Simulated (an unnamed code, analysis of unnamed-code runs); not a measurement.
# V_Cl (site 2) in AlCl3 (C2/m), charge +1, part 2 of 2

How does the lattice of AlCl3 (C2/m) respond to V_Cl (site 2) at charge +1, and which states lie at the filling edge? The model is a cell of 32 host atoms with 1 Cl taken out.

unnamed code; plane-wave PAW DFT, PBEsol; relaxation and single points of a defect supercell at fixed charge in a uniform background.

So far: The starting structure; Relaxing the atoms, PBEsol.

## 3. Single point on the relaxed structure

Level of this step: plane-wave PAW DFT, PBEsol; single point of a charged defect supercell on the structure relaxed with PBEsol (unnamed code).

The relaxed structure is kept and the sampling changed to a 2×2×2 shifted mesh. This run also reports how far each state near the gap is spread.

The sampling is now a 2×2×2 shifted mesh.

The input, qp1.point/input.yaml:

```yaml
crystal:
  checkpoint: "../qp1.relax_smeared.run"
  host: checkpoint
total_charge: 1
basis:
  ecutwfc: 420
  xc_grid: 2
hamiltonian:
  xc: pbesol
kpoints:
  mp_grid: { grid: [2, 2, 2], shift: [0.5, 0.5, 0.5] }
scf:
  occupations: { method: fermi_dirac, width: 0.01 }
  max_iter: 100
output:
  forces: true
  eigenvalues: true
  charged_corrections:
    epsilon: [3.4, 3.4, 3.03]
    static_epsilon: [6.45, 6.46, 3.66]
    defect_position: [0.358003, 0.431088, 0.821651]
  eigenstates: { localisation: true }
  populations: true
  band_densities: [{ bands: [v1, v1] }, { bands: [c1, c1] }]
  write_density: true
  write_potential: true
  volumetric_format: npy
  elf: true
checkpoint:
  read: "../qp1.relax_smeared.run"
  write: "../qp1.point.run"
  compress: false
  write_wavefunctions: false
  write_every: 100000
```

The run is started by

```console
dft run input.yaml --threads 4 --pin off --max-ram 7536MiB --backend cpu --events-out ev --progress --plain --runs-dir out
```

Numbers of over 12 decimals in the logs are rounded to 6 here.

Log:

```text
[...]
crystal.checkpoint: the structure is that of <dir>, a `relax` run, at its step 7: its result, under pbesol at a charge of 1 e; 31 atoms read, 0 with a starting moment; crystal.structure_sha256 for this input is
[...]
Crystal: 31 atoms, lattice volume = 767.930 Å³
Basis set: ecut = 420 eV, 15041 PW (Γ), exchange–correlation on 180×100×160 points (8 copies of the dense FFT grid, shifted against one another)
Bands: 123, of which v1, the nominal top of the filled ones, is band 92 counted from 1 (91 counted from 0)
Symmetry: 1 space group operations
[...]
k-points: 4 of 8 (time reversal used)
[...]
SCF iter   6: F=-28645.374623 eV  HF=-28645.374623 eV  |F-HF|=2.12e-7  |Δ(HF+E_count)|=   1.70e-6  Δρ=2.42e-6  dr2=8.02e-8  ethr=5.43e-11  ⟨swp⟩=16.2  Hψ=4177  notcnv=0
SCF 1 converged in 6 iterations: F = -28645.374623 eV  dr2 = 8.02e-8
[...]
WARN: The input density's exchange-correlation potential varies sharply where the density is thin. Do not read a vacuum level from v_tot or v_xc, or from such a field of the output density. [...]
SCF converged after 6 iterations
Free energy (F): -28645.374623 eV
[...]
Internal energy: -28645.374623 eV  (E = F + TS)
E sigma→0 (E₀):  -28645.374623 eV
Fermi energy:    3.483672 eV
[...]
--- Forces (eV/Å), atoms counted from 1 ---
  atom   1  Al    -0.02780467     0.02289563     0.01252922
  atom   2  Al     0.00532777     0.02531757    -0.00180744
  [... 1 atom left out ...]
  atom   4  Al     0.01224303     0.01142457    -0.00040153
  [... 1 atom left out ...]
  atom   6  Al     0.01303822    -0.02817158     0.01704172
  [... 2 atoms left out ...]
  atom   9  Cl    -0.07193249     0.02212097    -0.05528143
  atom  10  Cl    -0.07434927    -0.00751091    -0.04436868
  [... 4 atoms left out ...]
  atom  15  Cl     0.08370243     0.00419534     0.03640034
  [... 2 atoms left out ...]
  atom  18  Cl    -0.00215240    -0.00539099    -0.00368218
  [... 5 atoms left out ...]
  atom  24  Cl     0.03880634     0.01464375    -0.07396716
  atom  25  Cl     0.04924049    -0.00377931    -0.07900747
  [... 1 atom left out ...]
  atom  27  Cl     0.05162391     0.00142294    -0.08953578
  [... 3 atoms left out ...]
  atom  31  Cl    -0.05400235     0.01240935     0.07902356
  max |Σ_I F_I| component: 8.16e-6 eV/Å
[...]
F Makov-Payne    = n/a  (the rows are of the electrons' constant alone; dft place-levels tells what screens the charge)
[...]
--- Band table (eV) ---
[...]
[... further k-points left out ...]
--- Löwdin populations: 31 sites ---
  site symbol       q [e]
     0     Al      2.2048
     1     Al      2.2060
  [... 1 atom left out ...]
     3     Al      2.1250
  [... 1 atom left out ...]
     5     Al      2.1244
  [... 2 atoms left out ...]
     8     Cl      7.1769
     9     Cl      7.1550
  [... 4 atoms left out ...]
    14     Cl      7.1643
  [... 2 atoms left out ...]
    17     Cl      7.1683
  [... 5 atoms left out ...]
    23     Cl      7.1541
    24     Cl      7.1754
  [... 1 atom left out ...]
    26     Cl      7.1769
  [... 3 atoms left out ...]
    30     Cl      7.1544
  spilling = 0.008706 (of n_electrons = 184.000000)
--- Band densities, each state counted as filled ---
  window                                       electrons  max residual (eV)  cut levels
  bands: [v1, v1]                               2.000000            9.8e-10           0
  bands: [c1, c1]                               2.000000             3.6e-4           0
```

The job ended after 13 s (4 threads of Intel Xeon Platinum 8488C (Sapphire Rapids), shared host; peak memory 2 GiB).

Under PBEsol at a 2×2×2 shifted mesh the largest force component on this structure is 0.09 eV/Å.

From eigenstates.tsv, first k-point; energies on the run's zero. The participation number counts the atoms that a state is spread over, of 31; bands count from 0.

| spin | band | energy (eV) | occupation | participation | largest share on | share |
| --- | --- | --- | --- | --- | --- | --- |
| both | 86 | 0.728 | 2.00 | 13.2 | Cl29 | 0.16 |
| both | 87 | 0.770 | 2.00 | 14.0 | Cl23 | 0.12 |
| both | 88 | 0.802 | 2.00 | 14.6 | Cl31 | 0.11 |
| both | 89 | 0.841 | 2.00 | 16.4 | Cl25 | 0.12 |
| both | 90 | 0.878 | 2.00 | 17.6 | Cl13 | 0.09 |
| both | 91 | 0.914 | 2.00 | 12.7 | Cl23 | 0.19 |
| both | 92 | 6.041 | 0.00 | 9.1 | Al6 | 0.20 |
| both | 93 | 6.354 | 0.00 | 17.6 | Al4 | 0.12 |
| both | 94 | 6.438 | 0.00 | 18.3 | Al4 | 0.10 |
| both | 95 | 6.541 | 0.00 | 13.9 | Al1 | 0.18 |
| both | 96 | 6.626 | 0.00 | 21.6 | Al8 | 0.09 |

Under PBEsol at the first k-point of a 2×2×2 shifted mesh, the highest filled state is spread over 13 of 31 atoms, and the lowest empty one, 5.13 eV above it, is spread over 9 of 31 atoms.

Valence electrons by atom (Löwdin), nearest atoms first, with the excess over far atoms of the same element, which can also hold differences between inequivalent host sites (the log counts sites from 0):

| atom | distance from the centre (Å) | electrons | excess |
| --- | --- | --- | --- |
| Al4 | 2.66 | 2.125 | -0.078 |
| Al6 | 2.67 | 2.124 | -0.079 |
| Cl31 | 2.75 | 7.154 | -0.019 |
| Cl10 | 3.10 | 7.155 | -0.019 |
| Cl24 | 3.16 | 7.154 | -0.020 |
| Cl9 | 3.29 | 7.177 | 0.003 |
| Cl27 | 3.31 | 7.177 | 0.003 |
| Cl18 | 3.38 | 7.168 | -0.005 |

Smooth density of the highest filled band in the ac plane at fractional y = 0.431, through the centre, with atoms of Al and Cl within 0.45 Å of it.

Values in units of 1e-2 Å⁻³, 13 rows by 16 columns, each cell a mean:
```
0.0 0.0 0.0 0.0 0.0 0.0 0.0 0.1 0.3 0.1 0.1 0.9 1.3 0.4 0.0 0.0
0.0 0.0 0.0 0.0 0.0 0.0 0.0 0.0 0.1 0.1 0.0 0.5 1.8 1.8 0.4 0.0
0.0 0.0 0.0 0.0 0.0 0.0 0.0 0.0 0.1 0.4 0.2 0.1 0.5 0.8 0.6 0.1
0.0 0.0 0.1 0.0 0.0 0.0 0.0 0.0 0.1 1.0 1.7 0.4 0.0 0.1 0.1 0.0
0.0 0.0 0.2 0.3 0.1 0.0 0.0 0.0 0.0 0.1 0.7 0.5 0.1 0.0 0.0 0.0
0.0 0.0 0.0 0.2 0.1 0.0 0.2 0.1 0.0 0.0 0.0 0.0 0.0 0.0 0.0 0.0
0.0 0.0 0.0 0.0 0.0 0.0 0.2 0.3 0.0 0.0 0.0 0.0 0.1 0.0 0.0 0.0
0.0 0.0 0.0 0.0 0.2 0.5 0.2 0.1 0.0 0.0 0.0 0.0 0.2 0.4 0.0 0.0
0.0 0.0 0.0 0.0 0.3 0.8 0.6 0.1 0.0 0.1 0.0 0.1 0.4 0.5 0.3 0.0
0.0 0.0 0.0 0.0 0.0 0.4 0.6 0.2 0.1 0.3 0.6 0.1 0.1 0.4 0.2 0.0
0.0 0.0 0.0 0.1 0.0 0.0 0.1 0.1 0.1 0.2 1.2 0.9 0.1 0.0 0.0 0.0
0.0 0.0 0.0 0.1 0.0 0.1 0.4 0.1 0.0 0.0 0.2 0.4 0.2 0.0 0.0 0.0
0.0 0.0 0.0 0.0 0.0 0.1 0.4 0.3 0.1 0.0 0.1 0.2 0.1 0.0 0.0 0.0
```
Columns run along a (12.2 Å), rows up along c (11.9 Å). Atoms in or near the plane, at fractional coordinates: Al at (0.58, 0.09), Al at (0.61, 0.54), Cl at (0.84, 0.34), Cl at (0.81, 0.86), Cl at (0.35, 0.33).

Smooth density of the lowest empty band in the ac plane at fractional y = 0.431, through the centre, with atoms of Al and Cl within 0.45 Å of it.

Ten steps, logarithmic in the rise over the least value, from '0' (0.00 Å⁻³) to '9' (0.12 Å⁻³), each cell a mean:
```
0000001123456653222100000000000000
0000001123456776521000000000000000
0000000123456777642100000000000000
0000000112345666542000000000000000
0000000012345565412431000000000000
0000000001234566524776200000000000
0000000000124567764688620000000000
0000000000002468998656630110000000
0000000000000147899985311221100000
0000000000000113799888764332100000
0000000000000233267767886532110000
0000000000000024424666777542211000
0000000000000002331245565421100000
0000000000000000122013443123100000
0000000000000000000000110366530000
0000000000000100000000000256641000
0000000000000110000000000023212110
1000000000000000000000000000024431
1100000100000000000000000000013332
1100002221100000000000000000001222
1100002333211100000000000000000111
0000001232111221000000000000000000
0000000000011234310000000000000000
0000000112344323431000000000000000
```
Columns run along a (12.2 Å), rows up along c (11.9 Å). Atoms in or near the plane, at fractional coordinates: Al at (0.58, 0.09), Al at (0.61, 0.54), Cl at (0.84, 0.34), Cl at (0.81, 0.86), Cl at (0.35, 0.33).

Valence density in the ac plane at fractional y = 0.431, through the centre, with atoms of Al and Cl within 0.45 Å of it. It is the smooth field of the valence electrons, not physical close to the nuclei.

Ten even steps from '0' (0.0 e/Å³) to '9' (1.6 e/Å³), each cell a mean:
```
0000000000000023442100123321000000
0000000000000001222100025886310000
0000000000000000011000003898941000
0000000000000000000000001388894100
0000000000000000001110000026995200
0000000000000000001332100001233100
0000000000000000001355420000000000
0000000000000000000135531000000000
0000000000000000000112331000000000
0000000000001111100001111000000000
0000000000001233211000000000000000
0000000000000134321100011000000000
0000000001000112321100012210000000
0000000013331111111000013454200000
0000000026997310000000002599841000
0000000014956841000000000279795100
0000000001585884100110000027999410
0000000000137995210122210001477410
0000000000001344211123431000012110
0000001000000011111113442100000000
0000001110000000100011222100000000
0000000110001111110000111100000000
0000000000001233211000010000000000
0000000000000235431100111100000000
```
Columns run along a (12.2 Å), rows up along c (11.9 Å). Atoms in or near the plane, at fractional coordinates: Al at (0.58, 0.09), Al at (0.61, 0.54), Cl at (0.84, 0.34), Cl at (0.81, 0.86), Cl at (0.35, 0.33).

From the caveats of place-levels on the PBEsol run of this state at a 2×2×2 shifted mesh, each cut to its opening words:

- charge +1: it parts from the run at its places by a charge that spreads by about 2.1 Å along one vector (1.6 Å or more is wide), by its potential at epsilon [3.4, 3.4, [...]
- charge +1: the far atoms show a dipole or second moment of the defect's charge, for which the correction takes or leaves out 0.115 eV: further moments aren't read, and [...]
- charge +1: its sublattices stand up to 0.0555 Å off the host's, which by the two runs' forces adds about +0.03 eV to its energy against the host's, and moves the band [...]
- charge +1: its displacements don't fall off away from the defect: farther atoms stand 0.075 Å off the host's places

## 4. What came out

| Quantity | Value |
| --- | --- |
| charge | +1 |
| total moment | none, the run has no spin polarisation |
| energy gained in the first finished relaxation of this state as set up | 1.65 eV, from the randomly displaced start |
| largest displacement from the ideal sites | 0.38 Å |
| atoms nearest to the centre | Al 2.66, Al 2.67, Cl 2.75, Cl 3.10, Cl 3.16, Cl 3.29, Cl 3.31 Å |
| highest filled state at the first k-point | spread over 13 of 31 atoms |
| lowest empty state at the first k-point | 5.13 eV above it, spread over 9 of 31 atoms |

In words: At charge +1 the cell relaxes by 1.65 eV from its start (a figure that depends in part on that start) in its first finished relaxation; after the last one (PBEsol) atoms stand up to 0.38 Å from the ideal sites; at the first k-point the highest filled state is spread over 13 of 31 atoms and the lowest empty one lies 5.13 eV above it. place-levels (PBEsol) holds charge +1 at 0 μB, and puts (+1/0) at 3.72 eV above the valence top, with a gap of 5.36 eV. The energy fell by 1.646 eV from the randomly displaced start; against the sites as typed, Cl31 ends farthest off, by 0.38 Å, once the mean shift is taken out. Against a neutral run at the same places, place-levels reads the difference in charge as wide (2.15 Å where it is widest against the cell, wide from 1.56 Å); the carrier so read can be that of either run. What this leaves open: the images are only 7.5 Å apart; PBEsol makes the gap too small and tends to spread out bound carriers.

[Logs are printed without paths, hosts, clocks, repeated set-up lines and the standing remarks that a program may print on its own settings, such as how far it seeks lower states.]

[Hosts, paths, dates, database ids (printed as entryN), source tags and the programs' standing remarks are cut or masked in the printed files.]

[A defect's name tells the site on which it was built; relaxed atoms can leave that site.]

[For some hosts the program warned that the k-mesh of the response run may be too coarse for force constants and the static dielectric constant; such warnings are not shown here.]
